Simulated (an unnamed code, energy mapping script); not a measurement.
# Spin model of EuZn2P2 from collinear orders

Aim: the exchange couplings of EuZn2P2 from the energies of a few collinear orders, and the ordering temperature that they give.

Program: the unnamed code. Level of theory: LDA with U = 4.8 eV on Eu f, ortho-atomic projectors, occupation width 0.15 eV, rVV10 dispersion, SCF threshold 1e-05 eV; plane waves, U on orthogonalised atomic orbitals unless named otherwise, collinear spin, no spin–orbit coupling. Results are calculated unless marked as measured.

This is a report of a sequence of runs, with most program output left out.

## (1) The starting structure

It takes space group P-3m1 (No. 164, trigonal). The conventional cell has a = 4.064 Å, b = 4.064 Å, c = 6.911 Å, α = 90.00°, β = 90.00°, γ = 120.00°. Nearest to Eu lie 6 P at 3.00 Å. Nearest to Zn lie 4 P at 2.44 to 2.51 Å. P has 4 Zn at 2.44 to 2.51 Å and 3 Eu at 3.00 Å nearest. Farther neighbours are not listed.

The cell comes from a database of computed structures, and need not be the one that the compound takes in experiment.

A Hubbard U penalises fractional filling of the shell. It raises the cost of virtual hops to the neighbours, so couplings that rest on such hops usually weaken. Settings are also changed on purpose: occupation width 0.15 eV, rVV10 dispersion, SCF threshold 1e-05 eV.

## (2) A run to fix the orbital filling

A corrected shell can settle in several orbital fillings. One parallel run, with an occupation width a fifth wider than the orders use, therefore is to supply the occupation matrices.

input.yaml reads:

```yaml
crystal:
  lattice:
    - [4.064188119, 0.0, 0.0]
    - [-2.032094059, 3.519690156, 0.0]
    - [0.0, 0.0, 6.91072704]
  atoms:
    - { symbol: Eu, position: [0.0, 0.0, 0.0], spin: 7.0 }
    - { symbol: Zn, position: [0.666666667, 0.333333333, 0.36594143] }
    - { symbol: Zn, position: [0.333333333, 0.666666667, 0.63405857] }
    - { symbol: P, position: [0.666666667, 0.333333333, 0.72976618] }
    - { symbol: P, position: [0.333333333, 0.666666667, 0.27023382] }
magnetization:
  spin_polarized: true
kpoints:
  mp_grid: { grid: [9, 9, 5] }
hamiltonian:
  xc: lda
  hubbard:
    sites: [{ species: Eu, l: f, u_eff: 4.8 }]
    projectors: ortho-atomic
  dispersion: rvv10
scf:
  occupations: { method: fermi_dirac, width: 0.18 }
  convergence: { dr2_threshold: 1.0e-05 }
output:
  eigenvalues: true
```

The run is started by

```console
$ dft run input.yaml --threads 4 --pin off --max-ram 8192MiB --backend cpu --events-out ev --progress --plain --runs-dir out
```

Wall time 0.02 s (4 threads of Arm Neoverse V1, shared host); peak memory 0.028 GiB.

The program refused the input before any cycle.

The program's message: “Error: inconsistent input (hamiltonian.dispersion, hamiltonian.xc): `dispersion: rvv10` has no canonical (b, C) pairing for the chosen semilocal exchange/correlation — only rPW86-x + PBE96-c (the orig …”

No matrices came of it, so the orders below start without them.

## (3) Run 1 (parallel; cell A, 10 atoms)

The parallel order is the zero of energy for this cell and mesh.

input.yaml reads:

```yaml
crystal:
  lattice:
    - [-4.064188119, 0.0, 0.0]
    - [0.0, 0.0, -6.91072704]
    - [-1.0e-09, -7.039380312, 0.0]
  atoms:
    - { symbol: Eu, position: [0.5, 0.0, 0.5], spin: 7.0 }
    - { symbol: Eu, position: [0.0, 0.0, 0.0], spin: 7.0 }
    - { symbol: Zn, position: [0.0, 0.63405857, 0.333333334] }
    - { symbol: Zn, position: [0.499999999, 0.63405857, 0.833333334] }
    - { symbol: Zn, position: [0.500000001, 0.36594143, 0.166666666] }
    - { symbol: Zn, position: [0.0, 0.36594143, 0.666666666] }
    - { symbol: P, position: [0.0, 0.27023382, 0.333333334] }
    - { symbol: P, position: [0.499999999, 0.27023382, 0.833333334] }
    - { symbol: P, position: [0.500000001, 0.72976618, 0.166666666] }
    - { symbol: P, position: [0.0, 0.72976618, 0.666666666] }
magnetization:
  spin_polarized: true
kpoints:
  mp_grid: { grid: [7, 5, 5] }
hamiltonian:
  xc: lda
  hubbard:
    sites: [{ species: Eu, l: f, u_eff: 4.8 }]
    projectors: ortho-atomic
  dispersion: rvv10
scf:
  occupations: { method: fermi_dirac, width: 0.15 }
  convergence: { dr2_threshold: 1.0e-05 }
output:
  eigenvalues: true
```

The job ended after 0.02 s (4 threads; peak memory 0.028 GiB).

The program refused the input before any cycle.

The program's message: “Error: inconsistent input (hamiltonian.dispersion, hamiltonian.xc): `dispersion: rvv10` has no canonical (b, C) pairing for the chosen semilocal exchange/correlation — only rPW86-x + PBE96-c (the orig …”

## (4) Parallel start in cell B (10 atoms)

The parallel order again, as the reference for this cell.

input.yaml, the sections that differ from step 3:

```yaml
crystal:
  lattice:
    - [4.064188119, 0.0, 0.0]
    - [-2.032094059, 3.519690156, 0.0]
    - [0.0, 0.0, 13.82145408]
  atoms:
    - { symbol: Eu, position: [0.0, 0.0, 0.0], spin: 7.0 }
    - { symbol: Eu, position: [0.0, 0.0, 0.5], spin: 7.0 }
    - { symbol: Zn, position: [0.666666667, 0.333333333, 0.182970715] }
    - { symbol: Zn, position: [0.666666667, 0.333333333, 0.682970715] }
    - { symbol: Zn, position: [0.333333333, 0.666666667, 0.317029285] }
    - { symbol: Zn, position: [0.333333333, 0.666666667, 0.817029285] }
    - { symbol: P, position: [0.666666667, 0.333333333, 0.36488309] }
    - { symbol: P, position: [0.666666667, 0.333333333, 0.86488309] }
    - { symbol: P, position: [0.333333333, 0.666666667, 0.13511691] }
    - { symbol: P, position: [0.333333333, 0.666666667, 0.63511691] }
kpoints:
  mp_grid: { grid: [9, 9, 3] }
# magnetization, hamiltonian, scf, output: as in step 3
```

The job ended after 0.02 s (4 threads; peak memory 0.028 GiB).

The program refused the input before any cycle.

The program's message: “Error: inconsistent input (hamiltonian.dispersion, hamiltonian.xc): `dispersion: rvv10` has no canonical (b, C) pairing for the chosen semilocal exchange/correlation — only rPW86-x + PBE96-c (the orig …”

## (5) Run 3 (parallel; cell C, 15 atoms)

A new cell needs its own zero of energy.

input.yaml reads:

```yaml
crystal:
  lattice:
    - [-4.064188119, 0.0, 0.0]
    - [2.032094059, -3.519690156, -6.91072704]
    - [-1.0e-09, -7.039380312, 6.91072704]
  atoms:
    - { symbol: Eu, position: [0.333333333, 0.666666667, 0.666666667], spin: 7.0 }
    - { symbol: Eu, position: [0.666666667, 0.333333333, 0.333333333], spin: 7.0 }
    - { symbol: Eu, position: [0.0, 0.0, 0.0], spin: 7.0 }
    - { symbol: Zn, position: [0.655797301, 0.311594602, 0.677536032] }
    - { symbol: Zn, position: [0.989130634, 0.978261269, 0.344202699] }
    - { symbol: Zn, position: [0.322463967, 0.644927936, 0.010869366] }
    - { symbol: Zn, position: [0.010869366, 0.021738731, 0.655797301] }
    - { symbol: Zn, position: [0.344202699, 0.688405398, 0.322463968] }
    - { symbol: Zn, position: [0.677536033, 0.355072064, 0.989130634] }
    - { symbol: P, position: [0.534522384, 0.069044769, 0.798810949] }
    - { symbol: P, position: [0.867855717, 0.735711436, 0.465477616] }
    - { symbol: P, position: [0.201189051, 0.402378102, 0.132144282] }
    - { symbol: P, position: [0.132144283, 0.264288564, 0.534522384] }
    - { symbol: P, position: [0.465477616, 0.930955231, 0.201189051] }
    - { symbol: P, position: [0.798810949, 0.597621898, 0.867855718] }
magnetization:
  spin_polarized: true
kpoints:
  mp_grid: { grid: [8, 8, 4] }
hamiltonian:
  xc: lda
  hubbard:
    sites: [{ species: Eu, l: f, u_eff: 4.8 }]
    projectors: ortho-atomic
  dispersion: rvv10
scf:
  occupations: { method: fermi_dirac, width: 0.15 }
  convergence: { dr2_threshold: 1.0e-05 }
output:
  eigenvalues: true
```

The job ended after 0.02 s (4 threads; peak memory 0.028 GiB).

The program refused the input before any cycle.

The program's message: “Error: inconsistent input (hamiltonian.dispersion, hamiltonian.xc): `dispersion: rvv10` has no canonical (b, C) pairing for the chosen semilocal exchange/correlation — only rPW86-x + PBE96-c (the orig …”

## (6) Run 4 (parallel; cell D, 10 atoms)

input.yaml, the sections that differ from step 5:

```yaml
crystal:
  lattice:
    - [-4.064188119, 0.0, 0.0]
    - [1.0e-09, 7.039380312, 0.0]
    - [2.032094059, -3.519690156, -6.91072704]
  atoms:
    - { symbol: Eu, position: [0.0, 0.0, 0.0], spin: 7.0 }
    - { symbol: Eu, position: [0.5, 0.5, 0.0], spin: 7.0 }
    - { symbol: Zn, position: [0.317029284, 0.983695951, 0.63405857] }
    - { symbol: Zn, position: [0.817029285, 0.483695952, 0.63405857] }
    - { symbol: Zn, position: [0.682970716, 0.016304049, 0.36594143] }
    - { symbol: Zn, position: [0.182970715, 0.516304048, 0.36594143] }
    - { symbol: P, position: [0.13511691, 0.801783576, 0.27023382] }
    - { symbol: P, position: [0.63511691, 0.301783577, 0.27023382] }
    - { symbol: P, position: [0.86488309, 0.198216424, 0.72976618] }
    - { symbol: P, position: [0.36488309, 0.698216423, 0.72976618] }
kpoints:
  mp_grid: { grid: [8, 5, 8] }
# magnetization, hamiltonian, scf, output: as in step 5
```

Wall time 0.02 s (4 threads); peak memory 0.028 GiB.

The program refused the input before any cycle.

The program's message: “Error: inconsistent input (hamiltonian.dispersion, hamiltonian.xc): `dispersion: rvv10` has no canonical (b, C) pairing for the chosen semilocal exchange/correlation — only rPW86-x + PBE96-c (the orig …”

## (7) Parallel start in cell E (15 atoms)

input.yaml reads:

```yaml
crystal:
  lattice:
    - [4.064188119, 0.0, 0.0]
    - [-2.032094059, 3.519690156, 0.0]
    - [0.0, 0.0, 20.73218112]
  atoms:
    - { symbol: Eu, position: [0.0, 0.0, 0.0], spin: 7.0 }
    - { symbol: Eu, position: [0.0, 0.0, 0.333333333], spin: 7.0 }
    - { symbol: Eu, position: [0.0, 0.0, 0.666666667], spin: 7.0 }
    - { symbol: Zn, position: [0.666666667, 0.333333333, 0.121980477] }
    - { symbol: Zn, position: [0.666666667, 0.333333333, 0.45531381] }
    - { symbol: Zn, position: [0.666666667, 0.333333333, 0.788647143] }
    - { symbol: Zn, position: [0.333333333, 0.666666667, 0.211352857] }
    - { symbol: Zn, position: [0.333333333, 0.666666667, 0.54468619] }
    - { symbol: Zn, position: [0.333333333, 0.666666667, 0.878019523] }
    - { symbol: P, position: [0.666666667, 0.333333333, 0.243255393] }
    - { symbol: P, position: [0.666666667, 0.333333333, 0.576588727] }
    - { symbol: P, position: [0.666666667, 0.333333333, 0.90992206] }
    - { symbol: P, position: [0.333333333, 0.666666667, 0.09007794] }
    - { symbol: P, position: [0.333333333, 0.666666667, 0.423411273] }
    - { symbol: P, position: [0.333333333, 0.666666667, 0.756744607] }
magnetization:
  spin_polarized: true
kpoints:
  mp_grid: { grid: [9, 9, 2] }
hamiltonian:
  xc: lda
  hubbard:
    sites: [{ species: Eu, l: f, u_eff: 4.8 }]
    projectors: ortho-atomic
  dispersion: rvv10
scf:
  occupations: { method: fermi_dirac, width: 0.15 }
  convergence: { dr2_threshold: 1.0e-05 }
output:
  eigenvalues: true
```

The job ended after 0.02 s (4 threads; peak memory 0.028 GiB).

The program refused the input before any cycle.

The program's message: “Error: inconsistent input (hamiltonian.dispersion, hamiltonian.xc): `dispersion: rvv10` has no canonical (b, C) pairing for the chosen semilocal exchange/correlation — only rPW86-x + PBE96-c (the orig …”

## (8) Mapping onto a Heisenberg model

Each energy difference is a sum of couplings weighted by the pairs that the order reverses. A few near shells are fitted to the differences by least squares. Energies are those extrapolated to zero occupation width, not the free energies F.

No pair of orders in one cell converged with its signs kept, so no coupling can be fitted.

## (9) Outcome

| Property | Result |
| --- | --- |
| couplings | not obtained |

The program refused these inputs, so nothing was computed.

[Logs and program files are shortened in this print: banners, set-up blocks, solver, clock and traceback lines can be left out without a mark of their own.]

[Logs are printed without paths, hosts, clocks, repeated set-up lines and the standing remarks that a program may print on its own settings, such as how far it seeks lower states.]

[Hosts, paths, dates, database ids (printed as entryN), source tags and the programs' standing remarks are cut or masked in the printed files.]

[Where a cell is said to come from a database of computed structures, the database is the Materials Project.]
